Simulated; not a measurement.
## CrAgS2: which magnetic order is lowest: cost of one run

PBE with U = 3.5 eV on Cr d; plane-wave spin-polarised DFT, collinear, default PAW files, self-consistent single point. The cell holds 8 atoms.

The database entry behind the starting cell differs from later determinations by our own check (c about 0.3 % short), so it need not match the best structure at ambient conditions.

The shells start from the occupation matrices of the lowest run so far, in the hope that the orders share one orbital state.

The cell is doubled to 8 atoms to hold this order.

input.yaml reads:

```yaml
crystal:
  lattice:
    - [1.7487, 1.0096124157, 6.827]
    - [-1.7487, 1.0096124157, 6.827]
    - [0.0, -4.038449663, 13.654]
  atoms:
    - { symbol: Cr, position: [0.0, 0.0, 0.0], spin: 3.0 }
    - { symbol: Cr, position: [0.0, 0.0, 0.5], spin: -3.0 }
    - { symbol: Ag, position: [0.156, 0.156, 0.078] }
    - { symbol: Ag, position: [0.156, 0.156, 0.578] }
    - { symbol: S, position: [0.2713, 0.2713, 0.13565] }
    - { symbol: S, position: [0.2713, 0.2713, 0.63565] }
    - { symbol: S, position: [0.7341, 0.7341, 0.36705] }
    - { symbol: S, position: [0.7341, 0.7341, 0.86705] }
magnetization:
  spin_polarized: true
kpoints:
  mp_grid: { grid: [10, 10, 5] }
hamiltonian:
  xc: pbe
  hubbard:
    occupation_matrices:
      a0_more:
        matrix:
          - [0.9873, 0.0, 0.0, 0.0, 0.0]
          - [0.0, 0.6646, 0.0, 0.0, 0.2144]
          - [0.0, 0.0, 0.6646, 0.2144, 0.0]
          - [0.0, 0.0, 0.2144, 0.8433, 0.0]
          - [0.0, 0.2144, 0.0, 0.0, 0.8433]
      a0_less:
        matrix:
          - [0.0588, 0.0, 0.0, 0.0, 0.0]
          - [0.0, 0.1934, 0.0, 0.0, -0.0901]
          - [0.0, 0.0, 0.1934, -0.0901, 0.0]
          - [0.0, 0.0, -0.0901, 0.1265, 0.0]
          - [0.0, -0.0901, 0.0, 0.0, 0.1265]
    sites:
      - { site: 0, l: d, u_eff: 3.5, starting_ns: [{ spin: up, occupation_matrix: a0_more }, { spin: down, occupation_matrix: a0_less }] }
      - { site: 1, l: d, u_eff: 3.5, starting_ns: [{ spin: up, occupation_matrix: a0_less }, { spin: down, occupation_matrix: a0_more }] }
scf:
  occupations: { method: fermi_dirac, width: 0.02 }
  lower_state_search: "off"
checkpoint:
  write: ground.run
  compress: false
  write_wavefunctions: false
  write_every: 100000
```

Launch:

```sh
dft run input.yaml --threads 2 --pin off --max-ram 5120MiB --backend cpu --events-out ev --progress --plain --runs-dir out
```

The cutoff in use is 420 eV. For reference, a run of the same kind (4 atoms, 116 k-points, 29 bands, 1,415 plane waves and two spins; 21 SCF cycles) took 88 s and 0.68 GiB on the same hardware.

Q: Estimate wall time and peak memory on 2 threads of Arm Neoverse N1, shared host.

A cutoff of 420 eV is a sphere of radius 10.5 Å⁻¹, so a cell of 145 Å³ holds about V·G³/6π² = 2,827 plane waves. Symmetry cuts the 10×10×5 mesh from 500 to 141 points. The run has 141 k-points, 58 bands, 2,823 plane waves and two spins. Taking the work of a cycle as k-points × spins × bands × plane waves, that is 4.9 times the reference, or 7.1 min at the reference's 21 cycles. The run needed 20 SCF cycles, which makes it about 6.8 min. One copy of the wavefunctions takes 0.69 GiB at 16 bytes a coefficient, against 0.14 GiB in the reference; grids, projectors and work arrays come on top. Measured: about 3.6 min, with a peak of 1.8 GiB. The run was quicker than this simple count says.

[Logs and program files are shortened in this print: banners, set-up blocks, solver, clock and traceback lines can be left out without a mark of their own.]

[Logs are printed without paths, hosts, clocks, repeated set-up lines and the standing remarks that a program may print on its own settings, such as how far it seeks lower states.]

[Hosts, paths, dates, database ids (printed as entryN), source tags and the programs' standing remarks are cut or masked in the printed files.]

[Where a cell is said to come from a database of computed structures, the database is the Materials Project.]
